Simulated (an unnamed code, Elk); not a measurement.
## ZnBr2 (model structure): what the settings do to the optical spectrum

Aim: to see which settings the spectrum of ZnBr2 (model structure) depends on. The structure is a model built here, which may or may not match a known phase. The cell is first relaxed with the unnamed code.

Method: DFT, PBE, all-electron APW+lo, Dirac cores, scalar-relativistic bands, independent-particle optical response without local fields, in Elk 11.2.3 (patched build).

**1. Set-up**

The cell holds 3 atoms: 2 Br and 1 Zn. Cell: a = 4.068 Å, b = 4.068 Å, c = 29.665 Å, α = 90.0°, β = 90.0°, γ = 90.0°. All Cl replaced by Br in a single layer of ZnCl2. Vacuum lies along c. The height across the vacuum is the one that the program set for its solve, not the one typed.

**2. Relaxation**

Spectra hang on bond lengths, so the cell is first brought to its minimum.

This step: DFT, PBE, plane-wave PAW, default files, scalar-relativistic, relaxation (unnamed code).

File input.yaml:

```yaml
crystal:
  lattice:
    - [4.06773006, 0.0, 0.0]
    - [0.0, 4.06773006, 0.0]
    - [0.0, 0.0, 18.6675]
  atoms:
    - { symbol: Br, position: [0.5, 0.0, 0.57854864] }
    - { symbol: Br, position: [0.0, 0.5, 0.42145136] }
    - { symbol: Zn, position: [0.0, 0.0, 0.5] }
  periodic: [true, true, false]
kpoints:
  mp_grid: { grid: [6, 6, 1] }
scf:
  occupations: { method: fermi_dirac, width: 0.05 }
hamiltonian:
  xc: pbe
output:
  forces: true
  stress: true
relax:
  f_tol: 0.02
  max_steps: 50
  cell: {}
```

The run is started by

```
dft run input.yaml --threads 4 --pin off --max-ram 8192MiB --backend cpu --events-out ev --progress --plain --runs-dir out
```

Numbers of over 12 decimals in the logs are rounded to 6 here.

The program printed:

```text
[...]
--- Relaxed structure (5 steps of the walk, 5 accepted, 1 SCFs on fresh bases) ---
  F+E_penalty+E_count = -8888.09422023 eV   max|allowed force component| = 2.937e-4 eV/Å   (the final SCF, on the basis selected at the relaxed cell)
  cell:  # Å, volume = 454.0044 Å³
    - [3.912066, 0, 0]
    - [0, 3.912066, 0.0]
    - [0, 0.0, 29.665227]
  atoms:
    - { symbol: Br, position: [0.500000, 0, 0.364574] }
    - { symbol: Br, position: [0, 0.500000, 0.264698] }
    - { symbol: Zn, position: [0, 0, 0.314636] }
[key lines of the parts left out:]
SCF converged after 7 iterations
Free energy (F): -8888.094220 eV
Fermi energy:    -5.236292 eV
P = ½ c Tr σ = -0.0005 N/m
```

Run time: 8.8 s. Hardware: 4 threads of Arm Neoverse V2, shared host; peak memory 0.64 GiB; 33 s of CPU time.

With the open boundary the program solves in a cell lengthened to 29.7 Å along the normal; volumes below are of that cell.

The steps of the relaxation:

```
step  energy less that of the first step (eV)  largest force component (eV/Å)  volume (Å³)
   1                                   0.0000                          0.2797       490.85
   2                                  -0.0312                          0.0126       480.83
   3                                  -0.0440                          0.0810       468.06
   4                                  -0.0509                          0.0274       453.66
   5                                  -0.0511                          0.0003       454.00
  6*                                  -0.0495                          0.0003       454.00
```

Relaxation steps marked * repeat the geometry before them on a plane-wave basis chosen anew for their cell, so energy and pressure can jump there.

Forces are held to the 8 operations that the run works with; a distortion that breaks them can't arise in this run.

```
cell as run  before  after  change
      a (Å)   4.068  3.912  -3.8 %
      b (Å)   4.068  3.912  -3.8 %
```

The atoms that moved most (Å, along periodic axes as changes of fractional coordinates times the final cell, across vacuum about the mean position):

```
atom     dx     dy      dz  length
 Br1  0.000  0.000   0.015   0.015
 Br2  0.000  0.000  -0.015   0.015
```

The relaxed structure:

```xyz
3
Lattice="3.9121 0.0000 0.0000 0.0000 3.9121 0.0000 0.0000 0.0000 29.6652" Properties=species:S:1:pos:R:3
Br    1.9560    0.0000   10.8152
Br    0.0000    1.9560    7.8523
Zn    0.0000    0.0000    9.3338
```

The relaxation ends with a largest force component of 2.9e-4 eV/Å.

**3. Ground state**

The self-consistent density comes first; it also tells whether there is a gap, which decides the occupations and the need for a Drude term.

This step: DFT, PBE, all-electron APW+lo, Dirac cores, scalar-relativistic bands, ground state (Elk 11.2.3 (patched build)).

The cell differs from the one that the last finished run ended in (c 29.665 → 18.668 Å).

File elk.in:

```
tasks
  0
  120

xctype
  20

nempty
  30

lorbcnd
  .true.

rgkmax
  7.0

swidth
  0.0018375

maxscl
  100

epsengy
  1e-05

sppath
  './'

avec
  7.392733915968 0.000000000000 0.000000000000
  0.000000000000 7.392733915968 0.000000000000
  0.000000000000 0.000000000000 35.276462431452

atoms
  2
  'Br.in'
  2
  0.500000000000 1.000000000000 0.579358906500   0.000 0.000 0.000
  0.000000000000 0.500000000000 0.420641093500   0.000 0.000 0.000
  'Zn.in'
  1
  0.000000000000 1.000000000000 0.500000000000   0.000 0.000 0.000

ngridk
  14 14 1
```

The run is started by

```
OMP_NUM_THREADS=4 elk
```

The program printed:

```text
┌─────────────────────────┐
│ Elk code version 11.2.3 │
└─────────────────────────┘

All units are atomic (Hartree, Bohr, etc.)

┌─────────────────────────────────────────────────┐
│ Ground-state run starting from atomic densities │
└─────────────────────────────────────────────────┘

Lattice vectors :
   7.392733916       0.000000000       0.000000000
   0.000000000       7.392733916       0.000000000
   0.000000000       0.000000000       35.27646243

Reciprocal lattice vectors :
  0.8499136285       0.000000000       0.000000000
[...]
atom 2                    :    33.19298579     (  0.4873156233E-04)
  species : 2 (Zn)
   atom 1                    :    28.63754887     (  0.1530569186E-03)
 total in muffin-tins        :    95.02352044
 total calculated charge     :    99.99959993
 total charge                :    100.0000000
 error                       :   0.4000711968E-03

┌──────────────────────────────┐
│ Self-consistent loop stopped │
└──────────────────────────────┘

Warning : core states of species 2 leak from the muffin-tin :   0.1530569186E-03

Warning : the occupied levels lie far from the species files' linearisation energy :   0.4439865351

Wrote STATE.OUT
[key lines of the parts left out:]
total energy                :     -7009.4963042788
```

This step gave:

- total energy: -7009 Ha
- Fermi energy: -3.616 eV
- DOS at the Fermi level: 2.00e-9 states/eV/cell
- gap on the k-mesh: 3.378 eV
- direct gap on the mesh: 3.427 eV

There is a gap, 3.38 eV on this mesh (points off the mesh can give less), so no carriers' term is needed.

**4. Independent particles**

The spectrum is a sum over vertical transitions between filled and empty bands at the fixed density, so many empty bands are needed.

This step: DFT, PBE, all-electron APW+lo, Dirac cores, scalar-relativistic bands, independent-particle optical response without local fields (Elk 11.2.3 (patched build)).

Changes to elk.in since step 3:

```diff
@@ -1,4 +1,7 @@
 tasks
-  0
-  120
+  121
+
+optcomp
+  1 1
+  3 3
 
@@ -17,9 +20,7 @@
 swidth
-  0.0018375
+  0.0055124
 
-maxscl
-  100
-
-epsengy
-  1e-05
+wplot
+  400 100 0
+  0.0 0.55124
```

The run is started by

```
OMP_NUM_THREADS=4 elk
```

The program printed:

```text
┌─────────────────────────────────┐
│ Elk code version 11.2.3 started │
└─────────────────────────────────┘

Info(readinput): the functional depends on the density's gradient
 muffin-tin radial points multiplied by    2.00000
 (not where nrmtscf is given)

┌────────────────────┐
│ Current task : 121 │
└────────────────────┘
Info(checkmt): changed muffin-tin radius of species 1 (Br) from   2.4000 to   2.2934
Info(checkmt): changed muffin-tin radius of species 2 (Zn) from   2.4000 to   2.2934

Info(findsymcrys): atomic basis shift (lattice) :
   0.000000000       0.000000000      0.5000000000
See GEOMETRY.OUT for new atomic positions

Info(dielectric):
 dielectric tensor written to EPSILON_ij.OUT
 optical conductivity written to SIGMA_ij.OUT
 for components
  i = 1, j = 1
  i = 3, j = 3

┌──────────────────┐
│ Elk code stopped │
└──────────────────┘
```

This step gave:

| Item | Value |
| --- | --- |
| static polarisability along x | 1.388 Å |
| strongest absorbance peak | 9.604 eV |
| peak absorbance | 14.62 % |

The absorbance of the free sheet, E ∥ x has structure finer than the step of the table below, so its rows give means over 0.5 eV, whole bins alone (the curve runs from 0 to 15.0 eV). Peaks (eV: height): 5.33: 7.48, 7.46: 10.3, 8.51: 11.2, 9.60: 14.6.

Values under the direct gap are tails of Lorentzian lines. The absorbance of the free sheet, E ∥ x by photon energy; means over each step:

photon energy (eV), absorbance of the free sheet, E ∥ x (%) and a bar:
```
      0.5        0.0 
      1.0        0.0 
      1.5        0.0 
      2.0        0.0 
      2.5        0.1 
      3.0        0.2 
      3.5        0.9 ##
      4.0        1.5 ###
      4.5        2.0 #####
      5.0        5.7 #############
      5.5        5.5 ############
      6.0        4.7 ###########
      6.5        6.2 ##############
      7.0        7.7 #################
      7.5        9.6 #####################
      8.0        8.8 ####################
      8.5       10.5 ########################
      9.0       10.0 ######################
      9.5       13.4 ##############################
     10.0       11.8 ##########################
     10.5        9.7 ######################
     11.0        6.8 ###############
     11.5        6.6 ###############
     12.0        7.3 ################
     12.5        6.2 ##############
     13.0        5.1 ###########
     13.5        4.8 ###########
     14.0        3.9 #########
     14.5        4.0 #########
```

**5. RPA with local fields**

The induced potential is part of this response.

This step: DFT, PBE, all-electron APW+lo, Dirac cores, scalar-relativistic bands, RPA, optical limit (Elk 11.2.3 (patched build)).

Changes to elk.in since step 4:

```diff
@@ -1,3 +1,9 @@
 tasks
-  121
+  320
+
+fxctype
+  1
+
+gmaxrf
+  2.2
```

The run is started by

```
OMP_NUM_THREADS=4 elk
```

The program printed:

```text

```

The run was cut off at its time limit.

**6. Loss at finite momentum**

The inverse dielectric function at finite momentum is what electrons and inelastic X-rays measure.

This step: DFT, PBE, all-electron APW+lo, Dirac cores, scalar-relativistic bands, RPA, finite momentum transfer (Elk 11.2.3 (patched build)).

Changes to elk.in since step 5:

```diff
@@ -9,5 +9,4 @@
 
-optcomp
-  1 1
-  3 3
+vecql
+  0.285714285714 0.000000000000 0.000000000000
 
@@ -30,3 +29,3 @@
   400 100 0
-  0.0 0.55124
+  0.0 1.10248
```

The run is started by

```
OMP_NUM_THREADS=4 elk
```

The program printed:

```text

```

The run was cut off at its time limit.

**7. Results**

| Property | Result |
| --- | --- |
| static polarisability along x | 1.39 Å |
| strongest absorbance peak | 9.60 eV |
| peak absorbance | 14.6 % |

In the base run the highest peak of the absorbance is 14.6 % of normally incident light, at 9.60 eV (E ∥ x, up to 15 eV). Excitons and phonon-assisted transitions are missing, and so are local fields; PBE gaps are as a rule too small, which pulls the onset down and the polarisability up. The sum runs over mesh points, so small or evenly spaced maxima can still be ripples of the mesh. In the base run the cell is 18.7 Å high, and the in-plane polarisability is (ε − 1) times that height over 4π; a run in another cell uses its own height. Besides steps told in other documents, this task had 3 steps that ran out of time; those not told in a step above aren't shown.

[Machine, clock and banner lines and Python warnings are left out of the logs.]

[Logs are printed without paths, hosts, clocks, repeated set-up lines and the standing remarks that a program may print on its own settings, such as how far it seeks lower states.]

[Hosts, paths, dates, database ids (printed as entryN), source tags and the programs' standing remarks are cut or masked in the printed files.]
